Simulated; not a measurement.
# Charge state −1 of V_Ga-Bi_N in GaN (F-43m), part 2 of 2

One charge state (−1) of a complex in GaN (F-43m), run in a cell of 54 host atoms with 1 site emptied and Bi put on another atom's site.

Plane-wave PAW DFT, r2SCAN; relaxation and single points of a defect supercell at fixed charge in a uniform background.

So far: Starting point; Geometry, r2SCAN.

## 3. Single point

Level of this step: plane-wave PAW DFT, r2SCAN; single point of a charged defect supercell on the structure relaxed with r2SCAN; PAW set soft_1.

This run also reports how far each state near the gap is spread, and the spin density at the nuclei.

Contents of qm1_M2.point/input.yaml:

```yaml
crystal:
  checkpoint: "../qm1_M2.relax.run"
  host: checkpoint
total_charge: -1
basis:
  ecutwfc: 500
  xc_grid: 2
hamiltonian:
  xc: r2scan
  pseudopotentials: { kind: paw, paw: { folder: soft_1 } }
kpoints:
  mp_grid: { grid: [2, 2, 2], shift: [0.5, 0.5, 0.5] }
magnetization:
  spin_polarized: true
  initial_magnetization: 2
  spin_locking: { lock_magnetization: hard }
scf:
  occupations: { method: fixed }
  max_iter: 80
output:
  forces: true
  eigenvalues: true
  charged_corrections:
    epsilon: 6.0
    static_epsilon: 10.56
    defect_position: [0.375, 0.541667, 0.708333]
  eigenstates: { localisation: true }
  populations: true
  efg: {}
  band_densities: [{ bands: [v1, v1] }, { bands: [c1, c1] }]
  write_density: true
  write_potential: true
  volumetric_format: npy
checkpoint:
  read: "../qm1_M2.relax.run"
  write: "../qm1_M2.point.run"
  compress: false
  write_wavefunctions: false
  write_every: 100000
```

Run with:

```console
$ dft run input.yaml --threads 4 --pin off --max-ram 15073MiB --backend cpu --events-out ev --progress --plain --runs-dir out
```

Numbers of over 12 decimals in the logs are rounded to 6 here.

What it wrote:

```text
[...]
crystal.checkpoint: the structure is that of <dir>, a `relax` run, at its step 14: its result, under r2scan at a charge of -1 e; 53 atoms read, 0 with a starting moment; crystal.structure_sha256 for this input is
Bi: output.efg is read without spin–orbit coupling, which moves field gradients at and beside such atoms by some per cent and up to a factor of two; PAW files take it under magnetization.noncollinear and magnetization.spin_orbit
[...]
Crystal: 53 atoms, lattice volume = 614.353 Å³
Basis set: ecut = 500 eV, 15593 PW (Γ), exchange–correlation on 144×144×144 points (8 copies of the dense FFT grid, shifted against one another)
Bands: 296, of which v1, the nominal top of the filled ones, is band 242 counted from 1 (241 counted from 0)
Symmetry: 1 space group operations
[...]
k-points: 4 of 8 (time reversal used)
[...]
Stability of the state it starts from, as read at its close in the collinear treatment: not read, because the mixer in use, unlike msr1, does not test its closes by its own steps (another_mixer); its run was given moments
Starting moments: Σ|m| = 2 μB on 53 of 53 sites; this step starts from the density that it was given
[...]
SCF iter   1: F=—  HF=-120981.065440 eV  |F-HF|=—  |Δ(HF+E_count)|=         —  Δρ=5.87e-7 (↑5.66e-7 ↓5.87e-7)  dr2=7.20e-9  dr2_τ=2.68e-11  dr2_m=5.01e-12  M=2.000 μB ∫|m|=2.192 μB  β_m=1.20  ethr=4.71e-12  ⟨swp⟩=3.0  Hψ=5850  notcnv=0
[...]
SCF iter   2: F=-120981.065440 eV  HF=-120981.065440 eV  |F-HF|=9.75e-10  |Δ(HF+E_count)|=  9.75e-10  Δρ=4.50e-7 (↑4.50e-7 ↓4.48e-7)  dr2=4.59e-9  dr2_τ=1.67e-11  dr2_m=6.00e-13  M=2.000 μB ∫|m|=2.192 μB  ethr=1.49e-12  ⟨swp⟩=5.0  Hψ=10126  notcnv=0
SCF 1 converged in 2 iterations: F = -120981.065440 eV  dr2 = 4.59e-9
[...]
this state was not tested for a lower state beside it, because the mixer in use, unlike msr1, does not test its closes by its own steps (another_mixer; see scf.mixing.algorithm and scf.lower_state_search)
SCF converged after 2 iterations
Magnetization: 2.0000 μB (243.0000 up, 241.0000 down)
Absolute magnetization: 2.1907 μB (∫|ρ↑−ρ↓|, with the PAW one-centre terms)
[...]
Per-site moments (μB) at R_I (Å): [(5.626880844708619e-5, 0.803471), (0.000365473, 0.803769), (9.67513586610242e-5, 0.803338), [... 50 left out ...]
Free energy (F): -120981.065440 eV
[...]
Internal energy: -120981.065440 eV  (E = F + TS)
E sigma→0 (E₀):  -120981.065440 eV
Fermi energy:    11.849109 (↑ 11.849109, ↓ 11.601719) eV
[...]
--- Forces (eV/Å), atoms counted from 1 ---
  atom   1  Ga    -0.00518127     0.00043033    -0.00078931
  atom   2  N     -0.00010090    -0.00139992     0.00042803
  [... 10 atoms left out ...]
  atom  13  Ga    -0.00130237     0.00226754     0.00121619
  [... 3 atoms left out ...]
  atom  17  Ga    -0.00170144    -0.00801566    -0.00281820
  atom  18  N     -0.00594699     0.00020974     0.00245155
  [... 6 atoms left out ...]
  atom  25  Ga     0.01158487    -0.01761896     0.01044956
  [... 3 atoms left out ...]
  atom  29  Ga     0.00493678    -0.00379711     0.00278955
  atom  30  Bi     0.00461392     0.01354911     0.00889344
  atom  31  Ga     0.00055423    -0.00225703    -0.00638179
  [... 2 atoms left out ...]
  atom  34  N      0.00405705     0.00193930    -0.00554424
  atom  35  N     -0.00644952    -0.00444884    -0.00758337
  [... 10 atoms left out ...]
  atom  46  Ga     0.01006354    -0.01896335     0.01277949
  [... 7 atoms left out ...]
  max |Σ_I F_I| component: 9.79e-4 eV/Å
--- PAW observables at the nuclei: V_zz in 10²¹ V/m², potentials from the cell's mean, atoms counted from 1 ---
  [... 24 lines on atoms farther from the defect left out ...]
  atom  13  Ga V_zz =    -1.882248   η = 0.8269   by run symmetry: allowed
            electrostatic potential = -4135.644378 V   contact ρ = 191345.678229 e/Å³   contact ρ_s (e/Å³): all electrons -0.168010, valence -0.163955
  [... 6 lines on atoms farther from the defect left out ...]
  atom  17  Ga V_zz =    -1.883558   η = 0.7763   by run symmetry: allowed
[...]
atom  18  N  V_zz =    -1.536120   η = 0.0456   by run symmetry: allowed
[...]
atom  25  Ga V_zz =    -3.616002   η = 0.4795   by run symmetry: allowed
[...]
atom  29  Ga V_zz =    -3.678984   η = 0.2995   by run symmetry: allowed
[...]
atom  30  Bi V_zz =   +18.774526   η = 0.2256   by run symmetry: allowed
[...]
atom  31  Ga V_zz =    -1.936905   η = 0.8248   by run symmetry: allowed
[...]
atom  34  N  V_zz =    -1.535396   η = 0.0466   by run symmetry: allowed
[...]
atom  35  N  V_zz =    -1.579920   η = 0.0012   by run symmetry: allowed
[...]
atom  46  Ga V_zz =    -3.614335   η = 0.4750   by run symmetry: allowed
[...]
--- Charged-cell corrections in eV (Makov–Payne, q = -1.000 e, ε = 6.000 of the electrons, 10.560 with the ions) ---
[...]
E_corr1          = +0.407697  (monopole, q²α_M/2εL)
  F Makov-Payne    = n/a  (the rows are of the electrons' constant alone; dft place-levels tells what screens the charge)
[...]
--- Band table (eV; the first three rows and the last of 8) ---
[...]
[... further k-points left out ...]
--- Löwdin populations: 53 sites ---
  site symbol       q [e]    m [muB]
     0     Ga     12.1757     0.0001
     1      N      5.8158     0.0005
  [... 10 atoms left out ...]
    12     Ga     12.1961    -0.0045
  [... 3 atoms left out ...]
    16     Ga     12.1966    -0.0052
    17      N      5.8516     0.1446
  [... 6 atoms left out ...]
    24     Ga     12.5201     0.2150
  [... 3 atoms left out ...]
    28     Ga     12.5268     0.2057
    29     Bi     14.0231     0.3479
    30     Ga     12.1965    -0.0039
  [... 2 atoms left out ...]
    33      N      5.8516     0.1448
    34      N      5.8554     0.1148
  [... 10 atoms left out ...]
    45     Ga     12.5203     0.2149
  [... 7 atoms left out ...]
  spilling = 0.001853 (of n_electrons = 484.000000)
--- Band densities, each state counted as filled ---
  window                                       electrons  max residual (eV)  cut levels
  bands: [v1, v1]                    1.000000 + 1.000000             5.6e-6           0
  bands: [c1, c1]                    1.000000 + 1.000000             5.3e-6           0
```

Run time: 1.7 min. Hardware: 4 threads of Arm Neoverse V2, shared host; peak memory 4.8 GiB; 6.3 min of CPU time.

States next to the filling edge at the first k-point, on the run's own zero (eigenstates.tsv). The participation number counts the atoms that a state is spread over, of 53; bands count from 0.

```tsv
spin	band	energy (eV)	occupation	participation	largest share on	share
down	235	9.011	1.00	27.5	N8	0.06
down	236	9.092	1.00	31.5	N45	0.06
down	237	9.166	1.00	18.8	N49	0.12
down	238	9.485	1.00	31.3	N37	0.05
down	239	9.503	1.00	31.2	N16	0.05
down	240	11.602	1.00	12.3	Ga29	0.14
down	241	12.243	0.00	19.4	Bi30	0.13
down	242	12.703	0.00	11.1	Bi30	0.19
down	243	12.890	0.00	44.4	Bi30	0.06
down	244	14.128	0.00	37.9	Ga29	0.06
down	245	14.163	0.00	43.6	Ga25	0.05
up	237	9.073	1.00	23.5	N49	0.11
up	238	9.449	1.00	30.6	N16	0.05
up	239	9.451	1.00	30.8	N14	0.05
up	240	11.194	1.00	11.5	Ga29	0.16
up	241	11.553	1.00	13.6	Bi30	0.15
up	242	11.849	1.00	10.8	Bi30	0.18
up	243	12.745	0.00	51.3	Bi30	0.03
up	244	13.949	0.00	29.1	Ga25	0.08
up	245	13.991	0.00	33.6	Bi30	0.07
up	246	14.300	0.00	39.3	Bi30	0.08
up	247	14.405	0.00	46.3	Ga15	0.04
```

Under r2SCAN at the first k-point of a 2×2×2 shifted mesh, the highest filled state is spin up, spread over 11 of 53 atoms, and the lowest empty one, 0.39 eV above it, is spin down, spread over 19 of 53 atoms.

Valence electrons by atom (Löwdin), nearest atoms first, with the excess over far atoms of the same element, which can also hold differences between inequivalent host sites (the log counts sites from 0):

```tsv
atom	distance from the centre (Å)	electrons	excess
Bi30	0.52	14.023	-
Ga29	2.43	12.527	0.350
Ga25	2.43	12.520	0.343
Ga46	2.44	12.520	0.343
N18	2.62	5.852	0.035
N34	2.63	5.852	0.035
N35	2.63	5.855	0.039
Ga13	3.34	12.196	0.019
```

The largest moments in the atoms' spheres: N34 0.11, N18 0.11, Bi30 0.09, N35 0.09, N26 0.06, N47 0.06 μB.

Isotropic hyperfine couplings from the contact spin densities (Fermi contact term with core polarisation, no dipolar part), the largest:

```tsv
atom	isotope	distance from the centre (Å)	contact spin density (e/Å³)	A (MHz)
Ga29	69Ga	2.43	6.19	493.7
Ga46	69Ga	2.44	6.16	490.8
Ga25	69Ga	2.43	6.16	490.7
Ga11	69Ga	5.13	0.632	50.4
Ga27	69Ga	5.13	0.631	50.3
Ga9	69Ga	5.13	0.463	36.9
Bi30	209Bi	0.52	0.544	29.4
N47	14N	3.35	0.683	16.4
N26	14N	3.35	0.683	16.3
N34	14N	2.63	0.676	16.2
```

Spin density in the bc plane at fractional x = 0.375, through the centre, with atoms of Ga and N and Bi within 0.45 Å of it.

Ten even steps from '_' (-0.01 e/Å³) to '@' (0.11 e/Å³), each cell a mean:
```
____________....____::::..____________________________
____________..::----++++==::..________________________
____________....--++**%%##++--..__________....________
____________......::==******==--..__............______
........____..........::--------::__..==++::::....____
..........__..::----::..______......__--%%==........__
________..____..--==++--..__..----::..__--==..__..____
__________________::++##++::..--==--::..__....________
__________________..--**##**--..----::..______________
__________________..::--++++++--::::::..______________
________________________..::----::..__________________
__________________..::::____......____....____________
__________________..--##==..________..++##--..________
____________________..--==::________..==@@**..________
__________________....::....__________..::::..________
____________________........____________..::::....____
____________________........______________........____
__________________..........________________......____
__________________..........__________________________
....________________........__________________________
..::..____________....::....____________..____________
__........________..==**--..__________________________
____........________..++**::__________________________
______....________..____....__________________________
```
Columns run along b (9.5 Å), rows up along c (9.5 Å). Atoms in or near the plane, at fractional coordinates: Ga at (0.00, 0.00), N at (0.08, 0.08), Ga at (0.00, 0.33), N at (0.08, 0.42), Ga at (0.00, 0.67), N at (0.08, 0.75), Ga at (0.33, 0.99), N at (0.41, 0.09), Ga at (0.33, 0.33), N at (0.41, 0.42), Ga at (0.33, 0.67), Bi at (0.61, 0.69), Ga at (0.66, 0.00), N at (0.75, 0.08) and more.

Valence density in the bc plane at fractional x = 0.375, through the centre, with atoms of Ga and N and Bi within 0.45 Å of it. It is the smooth field of the valence electrons, not physical close to the nuclei.

Ten steps, logarithmic in the rise over the least value, from '_' (0 e/Å³) to '@' (16 e/Å³), each cell a mean:
```
@@++::::..::::**@@@@++::::....::++%%@@++::::....::++%%
**==::..____..::++**++--....__..::==++==::..____..::==
----::..______..::----::....____..::------::______..::
--====--..______....................--====--::..____::
==++**++--..............::::----::::--==++++==::....::
--++****==--::::::......::--++**++--::==++**++--::::::
--==++++++--==++**==::..::==**####**==----======--++++
##==--------==##@@%%==::::--**##%%##**--::::------**@@
@@**::::....::++%%@@**--..::==**####**==........::++%%
++==::..____..::==++==::......--++++++--..______..::==
----::..______..::----::..____..::----::..________..::
--====--..______::--====::..____....::--::::________::
--++**++--......::==++++++--........--======::..__..::
--++****==--::::::--++****==--::::::--==****==--::::::
--==++++++----++++--==++++++----==++--==++**++==--==++
##==--------==##@@##==--------==##@@##==--====--==**@@
@@**::::....::++%%%%++::::..::::++@@@@++--::::::::++%%
**++::..____..::==++==::..____..::==**==::........::==
----::..______..::----::..______..::----::..______..::
--====--..______::--====--..____..::--====--..______::
--++**++--......::==++**++--......::--++**++--......::
--++****==--::::::--++****==--::::::--++****==--::::::
--==++++++----====--==++++++----++++--==++++++----++++
##==--------==##@@##------------##@@##==--------==##@@
```
Columns run along b (9.5 Å), rows up along c (9.5 Å). Atoms in or near the plane, at fractional coordinates: Ga at (0.00, 0.00), N at (0.08, 0.08), Ga at (0.00, 0.33), N at (0.08, 0.42), Ga at (0.00, 0.67), N at (0.08, 0.75), Ga at (0.33, 0.99), N at (0.41, 0.09), Ga at (0.33, 0.33), N at (0.41, 0.42), Ga at (0.33, 0.67), Bi at (0.61, 0.69), Ga at (0.66, 0.00), N at (0.75, 0.08) and more.

Electrostatic potential energy in the bc plane at fractional x = 0.375, through the centre, with atoms of Ga and N and Bi within 0.45 Å of it. With pseudopotentials it is smooth inside the atoms' cores, unlike the true potential.

Ten even steps from '0' (-32 eV) to '9' (39 eV), each cell a mean:
```
964565469964566569964565469
754566546764566545654566545
445566655444566655445566655
544566666655555566544566666
521356556666543345531146666
520035444566530013552025445
443134577555520000355334466
855555589855540000035665579
964566569974553000025666569
764566555654565310035666545
444566665445566554445666665
544566666545566665556666666
521356556521356556543466666
520035445520035445531145545
442134466442134466442024456
855555589855555589854445579
964565469964565469964565569
764566545754566545764566545
444566655445566655445566665
544566666544566666544566666
521356666520356556521356556
520035545520035444520035445
442134455443234466543134466
855555589755555589855555589
```
Columns run along b (9.5 Å; values clipped at the 3rd and 97th percentile), rows up along c (9.5 Å). Atoms in or near the plane, at fractional coordinates: Ga at (0.00, 0.00), N at (0.08, 0.08), Ga at (0.00, 0.33), N at (0.08, 0.42), Ga at (0.00, 0.67), N at (0.08, 0.75), Ga at (0.33, 0.99), N at (0.41, 0.09), Ga at (0.33, 0.33), N at (0.41, 0.42), Ga at (0.33, 0.67), Bi at (0.61, 0.69), Ga at (0.66, 0.00), N at (0.75, 0.08) and more.

From the caveats of place-levels on the r2SCAN run of this state at a 2×2×2 shifted mesh, each cut to its opening words:

- charge −1 (2 μB): a band-filling correction moves a carrier to the host's band edge, which changes its energy by -0.052 eV
- charge −1 (2 μB): flagged: stability check not made

## 4. Summary of results

```yaml
charge: −1
total_moment: 2.00 μB, locked in the input
energy_gained_in_the_first_finished_relaxation_of_this_state_as_set_up: 17.14 eV, from the randomly displaced start
largest_displacement_from_the_ideal_sites: 1.49 Å
atoms_nearest_to_the_centre: Bi 0.52, Ga 2.43, Ga 2.43, Ga 2.44, N 2.62, N 2.63, N 2.63 Å
highest_filled_state_at_the_first_k_point: spin up, spread over 11 of 53 atoms
lowest_empty_state_at_the_first_k_point: 0.39 eV above it, spin down, spread over 19 of 53 atoms
```

What this shows: At charge −1 the cell relaxes by 17.14 eV from its start (a figure that depends in part on that start) in its first finished relaxation; after the last one (r2SCAN) atoms stand up to 1.49 Å from the ideal sites; at the first k-point the highest filled state is spread over 11 of 53 atoms and the lowest empty one lies 0.39 eV above it. place-levels (r2SCAN) holds charge −1 at 2 μB (lowest) and 0 μB (0.18 eV over the lowest), and puts (0/−1) at 2.45 eV (with band filling) (no change of the lowest state) and (−1/−2) at 2.53 eV (with band filling) (no change of the lowest state) above the valence top, with a gap of 2.17 eV. The energy fell by 17.139 eV from the randomly displaced start; against the sites as typed, Bi30 ends farthest off, by 1.49 Å, once the mean shift is taken out. Against a neutral run at the same places, place-levels reads the difference in charge as narrow (1.31 Å where it is widest against the cell, wide from 1.35 Å); the carrier so read can be that of either run. Under r2SCAN at a 2×2×2 shifted mesh, the place-levels run that reads this state adds a band-filling term of -0.05 eV, which it does where it finds carriers beyond a band edge of the host. Keep in mind: r2SCAN makes the gap too small and tends to spread out bound carriers; spin–orbit coupling, which can matter with heavy atoms, is left out.

[Logs are printed without paths, hosts, clocks, repeated set-up lines and the standing remarks that a program may print on its own settings, such as how far it seeks lower states.]

[Hosts, paths, dates, database ids (printed as entryN), source tags and the programs' standing remarks are cut or masked in the printed files.]

[A defect's name tells the site on which it was built; relaxed atoms can leave that site.]

[For some hosts the program warned that the k-mesh of the response run may be too coarse for force constants and the static dielectric constant; such warnings are not shown here.]
